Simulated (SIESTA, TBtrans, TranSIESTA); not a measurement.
## Transport through point contact of two Ag(111) tips, apexes (Ag and Ag) 3.28 Å apart as built, 3 x 3 cell (relaxed at zero bias, lead layers held)

The experiment to be met: in break junctions of the monovalent metals, Ag among them, the last plateau before tunnelling lies close to 1 G0 and is taken as a one-atom contact (Quantum properties of atomic-sized conductors (review, 2002), arXiv cond-mat/0208239). A study of how the conductance of point contact of two Ag(111) tips, apexes (Ag and Ag) 3.28 Å apart as built, 3 x 3 cell (relaxed at zero bias, lead layers held) changes with the level of theory. The current runs along the third cell vector; the first and last atoms are layers of the leads.

Calculated with SIESTA 5.4.2, TBtrans 5.4.2 and TranSIESTA 5.4.2; PBE, numerical atomic orbitals (SZP), PseudoDojo norm-conserving files converted to PSML; other levels are named step by step, in the first sound run; inputs show where later runs differ.

### Step 1. The starting structure

The cell holds 71 atoms: 71 Ag. Its edges and angles: a = 8.803 Å, b = 8.803 Å, c = 27.000 Å, α = 90.0°, β = 90.0°, γ = 60.0°. Regions: left electrode layer, 27 atoms (27 Ag); scattering region, 17 atoms (17 Ag); right electrode layer, 27 atoms (27 Ag). The structure's axis is c.

### Step 2. Relaxation with the leads held

Contact distances set the coupling to the leads, so they are relaxed before any transport step; the lead layers are held so that they stay copies of the electrode cell.

File RELAX.fdf:

```
SystemLabel RELAX
NumberOfAtoms 71
NumberOfSpecies 1
%block ChemicalSpeciesLabel
  1 47 Ag
%endblock ChemicalSpeciesLabel
LatticeConstant 1.0 Ang
%block LatticeVectors
  8.803479 0.000000 0.000000
  4.401740 7.624037 0.000000
  0.000000 0.000000 27.000436
%endblock LatticeVectors
AtomicCoordinatesFormat Ang
%block AtomicCoordinatesAndAtomicSpecies
  0.000000 0.000000 1.198002 1
  1.467247 2.541346 1.198002 1
  2.934493 5.082691 1.198002 1
  2.934493 0.000000 1.198002 1
  4.401740 2.541346 1.198002 1
  5.868986 5.082691 1.198002 1
  5.868986 0.000000 1.198002 1
  7.336233 2.541346 1.198002 1
  8.803479 5.082691 1.198002 1
  1.467247 0.847115 3.594005 1
  2.934493 3.388461 3.594005 1
  4.401740 5.929806 3.594005 1
  4.401740 0.847115 3.594005 1
  5.868986 3.388461 3.594005 1
  7.336233 5.929806 3.594005 1
  7.336233 0.847115 3.594005 1
  8.803479 3.388461 3.594005 1
  10.270726 5.929806 3.594005 1
  2.934493 1.694230 5.990009 1
  4.401740 4.235576 5.990009 1
  5.868986 6.776922 5.990009 1
  5.868986 1.694230 5.990009 1
  7.336233 4.235576 5.990009 1
  8.803479 6.776922 5.990009 1
  8.803479 1.694230 5.990009 1
  10.270726 4.235576 5.990009 1
  11.737973 6.776922 5.990009 1
  4.401740 2.541346 8.386013 1
  7.336233 2.541346 8.386013 1
  5.868986 5.082691 8.386013 1
  5.868986 3.388461 10.662216 1
  5.868986 3.388461 13.942216 1
  4.401740 2.541346 16.218420 1
  7.336233 2.541346 16.218420 1
  5.868986 5.082691 16.218420 1
  2.934493 1.694230 18.614423 1
  4.401740 4.235576 18.614423 1
  5.868986 6.776922 18.614423 1
  5.868986 1.694230 18.614423 1
  7.336233 4.235576 18.614423 1
  8.803479 6.776922 18.614423 1
  8.803479 1.694230 18.614423 1
  10.270726 4.235576 18.614423 1
  11.737973 6.776922 18.614423 1
  0.000000 0.000000 21.010427 1
  1.467247 2.541346 21.010427 1
  2.934493 5.082691 21.010427 1
  2.934493 0.000000 21.010427 1
  4.401740 2.541346 21.010427 1
  5.868986 5.082691 21.010427 1
  5.868986 0.000000 21.010427 1
  7.336233 2.541346 21.010427 1
  8.803479 5.082691 21.010427 1
  1.467247 0.847115 23.406430 1
  2.934493 3.388461 23.406430 1
  4.401740 5.929806 23.406430 1
  4.401740 0.847115 23.406430 1
  5.868986 3.388461 23.406430 1
  7.336233 5.929806 23.406430 1
  7.336233 0.847115 23.406430 1
  8.803479 3.388461 23.406430 1
  10.270726 5.929806 23.406430 1
  2.934493 1.694230 25.802434 1
  4.401740 4.235576 25.802434 1
  5.868986 6.776922 25.802434 1
  5.868986 1.694230 25.802434 1
  7.336233 4.235576 25.802434 1
  8.803479 6.776922 25.802434 1
  8.803479 1.694230 25.802434 1
  10.270726 4.235576 25.802434 1
  11.737973 6.776922 25.802434 1
%endblock AtomicCoordinatesAndAtomicSpecies
XC.Functional GGA
XC.Authors PBE
PAO.BasisSize SZP
PAO.EnergyShift 0.01 Ry
PAO.SplitNorm 0.15
Mesh.Cutoff 300 Ry
ElectronicTemperature 800 K
Spin non-polarized
MaxSCFIterations 100
SCF.MustConverge false
SCF.DM.Tolerance 0.0002
SCF.H.Tolerance 0.002 eV
SCF.Mixer.Method Pulay
SCF.Mixer.Weight 0.05
SCF.Mixer.History 10
WriteMullikenPop 1
%block kgrid.MonkhorstPack
  4 0 0 0.0
  0 4 0 0.0
  0 0 2 0.0
%endblock kgrid.MonkhorstPack
MD.TypeOfRun Broyden
MD.Steps 30
MD.MaxForceTol 0.05 eV/Ang
MD.MaxDispl 0.15 Ang
Geometry.Must.Converge false
WriteForces true
WriteMDXmol true
%block Geometry.Constraints
  atom [1 -- 27]
  atom [36 -- 71]
%endblock Geometry.Constraints
```

Started as:

```
> OMP_NUM_THREADS=1 mpirun -n 8 siesta RELAX.fdf > relax.out
```

What it wrote:

```text
[set-up: chosen lines alone; mixer, timer, moment and ruler lines and repeats of a warning are left out throughout]
                           *  WELCOME TO SIESTA  *
reinit: Reading from file RELAX.fdf
reinit: System Label: RELAX
Semicore shell(s) with  8 electrons included in the valence for Ag
%block PAO.Basis                 # Define Basis set
# WARNING: This information might be incomplete!
Ag                    5                    # Species label, number of l-shells
 n=4   0   1                         # n, l, Nzeta
   2.481
   1.000
 n=5   0   1                         # n, l, Nzeta
   6.899
   1.000
 n=4   1   1                         # n, l, Nzeta
   2.799
   1.000
 n=5   1   1                         # n, l, Nzeta
   6.899
   1.000
 n=4   2   1                         # n, l, Nzeta
   4.369
   1.000
%endblock PAO.Basis
siesta: System type = bulk
initatomlists: Number of atoms, orbitals, and projectors:     71   923  1278
redata: Spin configuration                          = none
redata: Mesh Cutoff                                 =   300.0000 Ry
redata: Max. number of SCF Iter                     =      100
Total number of electrons:  1349.000000
siesta: k-grid: Number of k-points = 23
  [ 1 -- 27 ]
  [ 36 -- 71 ]
                        Begin Broyden opt. move =      0
Attempting to read DM from file... Failed...
InitMesh: MESH = 80 x 80 x 288 = 1843200
InitMesh: Mesh cutoff (required, used) =   300.000   304.307 Ry
[...]
iscf     Eharris(eV)        E_KS(eV)     FreeEng(eV)     dDmax    Ef(eV) dHmax(eV)
   scf:    1  -298596.997260  -299127.018353  -299127.414485  0.672320 -0.530146 37.435543
   scf:    2  -298720.395089  -299146.818763  -299147.204233  0.171940 -1.146185 38.527359
   scf:    3  -299289.948129  -299287.346379  -299287.782533  0.125603 -1.101272 10.654507
   scf:    4  -299376.556567  -299336.370171  -299336.754377  0.071403 -1.668198 10.362715
   scf:    5  -299359.528962  -299349.138716  -299349.501758  0.022023 -1.821129  7.796374
   scf:    6  -299394.068839  -299380.690666  -299380.995582  0.121658 -2.591123  3.636347
   scf:    7  -299382.215182  -299381.619862  -299381.926968  0.004215 -2.558786  1.649949
   scf:    8  -299380.785452  -299381.853265  -299382.162487  0.016574 -2.538780  2.015687
   scf:    9  -299382.371744  -299382.317261  -299382.622909  0.011501 -2.539669  0.474793
   scf:   10  -299382.292571  -299382.315467  -299382.621823  0.004525 -2.535326  0.517108
   scf:   11  -299382.090766  -299382.277751  -299382.583360  0.005696 -2.554205  0.884205
   scf:   12  -299382.257150  -299382.336941  -299382.644886  0.003507 -2.535919  0.388233
[... 96 or more further cycles, with the geometry moves between them ...]
   scf:   13  -299383.061975  -299383.062000  -299383.366614  0.000275 -2.546708  0.003937
   scf:   14  -299383.062004  -299383.062002  -299383.366615  0.000003 -2.546710  0.002745
   scf:   15  -299383.062010  -299383.062007  -299383.366616  0.000005 -2.546710  0.000084
SCF Convergence by DM+H criterion
max |DM_out - DM_in|         :     0.0000049408
max |H_out - H_in|      (eV) :     0.0000843494
SCF cycle converged after 15 iterations
[...]
siesta: E_KS(eV) =          -299383.0620
[...]
Max    0.071755    constrained
[...]
[... cut ...]
[...]
outcoor: Relaxed atomic coordinates (Ang):
[...]
siesta: Final energy (eV):
siesta:  Band Struct. =  -43437.483624
siesta:       Kinetic =  102067.606206
siesta:       Hartree =  523861.229736
siesta:         Edftu =       0.000000
siesta:       Eso     =       0.000000
siesta:    Ext. field =       0.000000
siesta:         Exch. =  -42243.906082
siesta:         Corr. =   -2436.737777
siesta:     Bulk bias =       0.000000
siesta:   Exch.-corr. =  -44680.643859
siesta:  Ion-electron =-1155852.665306
siesta:       Ion-ion =  275221.409894
siesta:       Ekinion =       0.000000
siesta: D3 dispersion =       0.000000
siesta:         Total = -299383.063329
siesta:         Fermi =      -2.546795
[...]
WARNING: BASIS_ENTHALPY and BASIS_HARRIS_ENTHALPY files are deprecated. They will be removed in future releases.
[...]
Job completed
Job completed
```

The job ended after 2 h (8 MPI ranks of Arm Neoverse N1, shared host; peak memory 2 GiB).

The steps of the relaxation:

```
step  energy less that of the first step (eV)
   1                                   0.0000
   3                                  -0.4015
   5                                   2.6785
   7                                   0.9200
   9                                   0.7340
  11                                  -0.1519
  13                                  -0.6849
  15                                  -0.6846
  17                                  -0.6942
  19                                  -0.7095
```

The atoms that moved most (Å):

```
atom      dx      dy      dz  length
Ag31   0.007   0.004  -0.287   0.288
Ag32   0.001   0.000   0.269   0.269
Ag28   0.061   0.035  -0.207   0.218
Ag30   0.005  -0.058  -0.208   0.216
Ag29  -0.048   0.034  -0.208   0.216
Ag33   0.061   0.035   0.202   0.214
Ag35  -0.002  -0.067   0.202   0.213
Ag34  -0.059   0.032   0.202   0.213
```

This step gave:

- free energy: -299383.3678 eV
- Fermi energy: -2.547 eV
- orbitals: 923
- largest force component on a free atom: 0.03756 eV/Å
- geometry steps: 20

The path lists 10 of the run's 20 geometries, picked evenly, with step numbers rebuilt afterwards that can be off by one. From the first geometry to the last the energy changes by -0.711 eV.

### Step 3. The electrode

This step: PBE, numerical atomic orbitals (SZP), PseudoDojo norm-conserving files converted to PSML; periodic bulk run (SIESTA 5.4.2).

System of this step: principal layer of the lead. The cell holds 27 atoms: 27 Ag. Its edges and angles: a = 8.803 Å, b = 8.803 Å, c = 7.188 Å, α = 90.0°, β = 90.0°, γ = 60.0°. The structure's axis is c.

First the electrode alone: a periodic run of one principal layer, saved for the self-energies. Its Fermi level is the reference for all that follows.

File ELEC.fdf:

```
SystemLabel ELEC
NumberOfAtoms 27
NumberOfSpecies 1
%block ChemicalSpeciesLabel
  1 47 Ag
%endblock ChemicalSpeciesLabel
LatticeConstant 1.0 Ang
%block LatticeVectors
  8.803479 0.000000 0.000000
  4.401740 7.624037 0.000000
  0.000000 0.000000 7.188011
%endblock LatticeVectors
AtomicCoordinatesFormat Ang
%block AtomicCoordinatesAndAtomicSpecies
  0.000000 0.000000 1.198002 1
  1.467247 2.541346 1.198002 1
  2.934493 5.082691 1.198002 1
  2.934493 0.000000 1.198002 1
  4.401740 2.541346 1.198002 1
  5.868986 5.082691 1.198002 1
  5.868986 0.000000 1.198002 1
  7.336233 2.541346 1.198002 1
  8.803479 5.082691 1.198002 1
  1.467247 0.847115 3.594005 1
  2.934493 3.388461 3.594005 1
  4.401740 5.929806 3.594005 1
  4.401740 0.847115 3.594005 1
  5.868986 3.388461 3.594005 1
  7.336233 5.929806 3.594005 1
  7.336233 0.847115 3.594005 1
  8.803479 3.388461 3.594005 1
  10.270726 5.929806 3.594005 1
  2.934493 1.694230 5.990009 1
  4.401740 4.235576 5.990009 1
  5.868986 6.776922 5.990009 1
  5.868986 1.694230 5.990009 1
  7.336233 4.235576 5.990009 1
  8.803479 6.776922 5.990009 1
  8.803479 1.694230 5.990009 1
  10.270726 4.235576 5.990009 1
  11.737973 6.776922 5.990009 1
%endblock AtomicCoordinatesAndAtomicSpecies
XC.Functional GGA
XC.Authors PBE
PAO.BasisSize SZP
PAO.EnergyShift 0.01 Ry
PAO.SplitNorm 0.15
Mesh.Cutoff 300 Ry
ElectronicTemperature 300 K
Spin non-polarized
MaxSCFIterations 200
SCF.MustConverge true
SCF.DM.Tolerance 0.0001
SCF.H.Tolerance 0.001 eV
SCF.Mixer.Method Pulay
SCF.Mixer.Weight 0.05
SCF.Mixer.History 10
WriteMullikenPop 1
%block kgrid.MonkhorstPack
  4 0 0 0.0
  0 4 0 0.0
  0 0 14 0.0
%endblock kgrid.MonkhorstPack
Diag.ParallelOverK true
TS.HS.Save true
TS.DE.Save true
```

Started as:

```
> OMP_NUM_THREADS=1 mpirun -n 8 siesta ELEC.fdf > periodic.lead.out
```

What it wrote:

```text
[set-up: chosen lines alone; mixer, timer, moment and ruler lines and repeats of a warning are left out throughout]
                           *  WELCOME TO SIESTA  *
reinit: Reading from file ELEC.fdf
reinit: System Label: ELEC
Semicore shell(s) with  8 electrons included in the valence for Ag
%block PAO.Basis                 # Define Basis set
# WARNING: This information might be incomplete!
Ag                    5                    # Species label, number of l-shells
 n=4   0   1                         # n, l, Nzeta
   2.481
   1.000
 n=5   0   1                         # n, l, Nzeta
   6.899
   1.000
 n=4   1   1                         # n, l, Nzeta
   2.799
   1.000
 n=5   1   1                         # n, l, Nzeta
   6.899
   1.000
 n=4   2   1                         # n, l, Nzeta
   4.369
   1.000
%endblock PAO.Basis
siesta: System type = bulk
initatomlists: Number of atoms, orbitals, and projectors:     27   351   486
redata: Spin configuration                          = none
redata: Mesh Cutoff                                 =   300.0000 Ry
redata: Max. number of SCF Iter                     =      200
Total number of electrons:   513.000000
siesta: k-grid: Number of k-points = 124
Attempting to read DM from file... Failed...
InitMesh: MESH = 80 x 80 x 80 = 512000
InitMesh: Mesh cutoff (required, used) =   300.000   304.307 Ry
[...]
iscf     Eharris(eV)        E_KS(eV)     FreeEng(eV)     dDmax    Ef(eV) dHmax(eV)
   scf:    1  -113692.643937  -113805.888425  -113805.920077  0.666515 -0.287893  9.999931
   scf:    2  -113825.047537  -113815.593924  -113815.622586  0.026678 -0.516867  9.024417
   scf:    3  -113879.259070  -113855.737618  -113855.757390  0.182189 -2.064332  0.510703
   scf:    4  -113854.921436  -113855.478559  -113855.498283  0.019765 -2.242193  0.789373
   scf:    5  -113856.031736  -113855.792669  -113855.811730  0.009812 -2.232257  0.246061
   scf:    6  -113855.807377  -113855.810111  -113855.829642  0.005162 -2.178408  0.101061
   scf:    7  -113855.813502  -113855.811843  -113855.831328  0.000315 -2.180951  0.081205
   scf:    8  -113855.812473  -113855.812159  -113855.831635  0.000065 -2.181287  0.077426
   scf:    9  -113855.817288  -113855.815203  -113855.834526  0.001136 -2.189442  0.008638
mix: Pulay -- inversion failed, > SVD [rank/size] 3 / 8
   scf:   10  -113855.815246  -113855.815225  -113855.834544  0.000040 -2.189853  0.006016
   scf:   11  -113855.815249  -113855.815237  -113855.834553  0.000028 -2.190015  0.004384
   scf:   12  -113855.815253  -113855.815245  -113855.834558  0.000022 -2.190132  0.003095
   scf:   13  -113855.815266  -113855.815256  -113855.834562  0.000052 -2.190445  0.000044
SCF Convergence by DM+H criterion
max |DM_out - DM_in|         :     0.0000518810
max |H_out - H_in|      (eV) :     0.0000435714
SCF cycle converged after 13 iterations
[...]
siesta: E_KS(eV) =          -113855.8153
[...]
Max    0.003285    constrained
[...]
siesta: Final energy (eV):
siesta:  Band Struct. =  -16385.983070
siesta:       Kinetic =   38757.754103
siesta:       Hartree =   26692.968816
siesta:         Edftu =       0.000000
siesta:       Eso     =       0.000000
siesta:    Ext. field =       0.000000
siesta:         Exch. =  -16056.502418
siesta:         Corr. =    -929.559359
siesta:     Bulk bias =       0.000000
siesta:   Exch.-corr. =  -16986.061776
siesta:  Ion-electron =  -94321.973259
siesta:       Ion-ion =  -67998.503140
siesta:       Ekinion =       0.000000
siesta: D3 dispersion =       0.000000
siesta:         Total = -113855.815256
siesta:         Fermi =      -2.190445
[...]
WARNING: BASIS_ENTHALPY and BASIS_HARRIS_ENTHALPY files are deprecated. They will be removed in future releases.
[...]
Mulliken Atomic Populations:
Atom #   charge [q] valence [e]  Species
     1     0.000025   18.999975  Ag
     2    -0.000006   19.000006  Ag
     3    -0.000006   19.000006  Ag
     4    -0.000006   19.000006  Ag
     5     0.000007   18.999993  Ag
     6    -0.000006   19.000006  Ag
     7    -0.000006   19.000006  Ag
     8    -0.000006   19.000006  Ag
     9     0.000002   18.999998  Ag
    10    -0.000003   19.000003  Ag
    11    -0.000000   19.000000  Ag
    12    -0.000004   19.000004  Ag
    13    -0.000000   19.000000  Ag
    14    -0.000000   19.000000  Ag
    15     0.000005   18.999995  Ag
    16    -0.000003   19.000003  Ag
    17     0.000005   18.999995  Ag
    18     0.000005   18.999995  Ag
    19     0.000002   18.999998  Ag
    20     0.000002   18.999998  Ag
    21    -0.000001   19.000001  Ag
    22     0.000002   18.999998  Ag
    23    -0.000003   19.000003  Ag
    24    -0.000003   19.000003  Ag
    25    -0.000001   19.000001  Ag
    26    -0.000003   19.000003  Ag
    27    -0.000001   19.000001  Ag
--------------------
 Total     0.000000
[...]
Job completed
Job completed
```

Run time: 94 s. Hardware: 8 MPI ranks; peak memory 1.6 GiB.

Numbers from this step:

```
free energy                                    : -113855.8346 eV
Fermi energy                                   : -2.190 eV
orbitals                                       : 351
largest coupling past the next principal layer : 0 eV
```

SIESTA lists orbital radii in bohr. The longest on the lead's atoms, 6.90 bohr, is 3.65 Å, so two such orbitals overlap up to 7.30 Å; the nearest atoms of layers two apart are 9.73 Å apart. The projectors of the pseudopotentials let the Hamiltonian reach a little farther than the overlap.

A principal layer may touch only the next one. The stored Hamiltonian has no element past the next layer.

(Continued in part 2 of 4.)

[Logs are printed without paths, hosts, clocks, repeated set-up lines and the standing remarks that a program may print on its own settings, such as how far it seeks lower states.]

[Hosts, paths, dates, database ids (printed as entryN), source tags and the programs' standing remarks are cut or masked in the printed files.]

[The hand estimate by Mott's formula is printed only where it lies within 25 % of the full integral.]
